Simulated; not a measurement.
A series of runs on SrTiO3 (Tausonite).

It takes space group Pm-3m (No. 221, cubic). Conventional cell: a = 3.905 Å, b = 3.905 Å, c = 3.905 Å, α = 90.00°, β = 90.00°, γ = 90.00°. Nearest to Sr lie 12 O at 2.76 Å. Ti has 6 O at 1.95 Å nearest. Nearest to O lie 2 Ti at 1.95 Å and 4 Sr at 2.76 Å. Farther neighbours and most contacts between anions are not listed.

```cif
data_structure
_symmetry_space_group_name_H-M 'P 1'
_symmetry_Int_Tables_number 1
_cell_length_a 3.9053
_cell_length_b 3.9053
_cell_length_c 3.9053
_cell_angle_alpha 90.000
_cell_angle_beta 90.000
_cell_angle_gamma 90.000
_cell_volume 59.56
loop_
_atom_site_label
_atom_site_type_symbol
_atom_site_fract_x
_atom_site_fract_y
_atom_site_fract_z
_atom_site_occupancy
Sr1 Sr 0.50000 0.50000 0.50000 1
Ti2 Ti 0.00000 0.00000 0.00000 1
O3 O 0.50000 0.00000 0.00000 1
O4 O 0.00000 0.50000 0.00000 1
O5 O 0.00000 0.00000 0.50000 1
```

The cell and positions come from the Crystallography Open Database and are kept as given unless a step says otherwise.

Gaps on one mesh (4×4×4 mesh, 248 empty bands, screening to 150 eV, PAW set soft_1 files) as the start is changed. Program: an electronic-structure code.

```
                         run  exact-exchange fraction  start gap (eV)  G0W0 gap (eV)
                         PBE                        0           1.872          3.404
PBE with 10 % exact exchange                      0.1           2.719          3.669
PBE with 15 % exact exchange                     0.15           3.160          3.787
PBE with 35 % exact exchange                     0.35           5.034          4.201
PBE with 75 % exact exchange                     0.75           9.228          4.894
```

Q: Fit the last column against the exact-exchange fraction by a straight line and predict the withheld run, PBE with 50 % exact exchange (exact-exchange fraction = 0.5). How good is the prediction?

Least squares: the means are x = 0.27 and y = 3.991 eV; Σ(x − x̄)(y − ȳ) = 0.688 and Σ(x − x̄)² = 0.353, so the slope is 1.949.

G0W0: 3.465 +1.9491 x eV, with an r.m.s. residual of 0.042 eV. It predicts 4.439 eV; the run gave 4.475 eV, a miss of +0.036 eV, 2 % of the range of the series. The prediction is good.

With all rows in place the slope between neighbours lies between +1.678 and +2.655, so the series is no line and its intercept is not to be trusted.

The start's gap rises by 9.87 eV per unit and the G0W0 gap by 1.95 eV, 20 % of it: G0W0 removes part of the dependence on its start, not all.

Limits: not at the basis limit; no spin-orbit coupling; coarse k mesh.

Wall times in the study that this comes from, which may hold more runs than are used here (G0W0, SrTiO3, 5 atoms, k-mesh 4×4×4, cutoff 420 eV, 248 empty bands, screening cutoff 150 eV, contour deformation), all on 1 × NVIDIA H100 80GB HBM3 (shared by up to 6 runs) with 3 threads of AMD EPYC 7R13 (Zen 3), shared host:

| level | runs | wall time |
| --- | --- | --- |
| PBE | 1 | 12 s |
| PBE-type hybrid | 5 | 24 to 27 s each |

[Paths, hosts, dates, memory and timing lines, banners, echoed tables and standing remarks are left out of the program output.]

[Logs are printed without paths, hosts, clocks, repeated set-up lines and the standing remarks that a program may print on its own settings, such as how far it seeks lower states.]

[Runs of the session that timed out or met a known fault of the program may be left out.]

[Cells called generated may have been cut or substituted from an entry of the Crystallography Open Database or the Materials Project.]

[Hosts, paths, dates, database ids (printed as entryN), source tags and the programs' standing remarks are cut or masked in the printed files.]
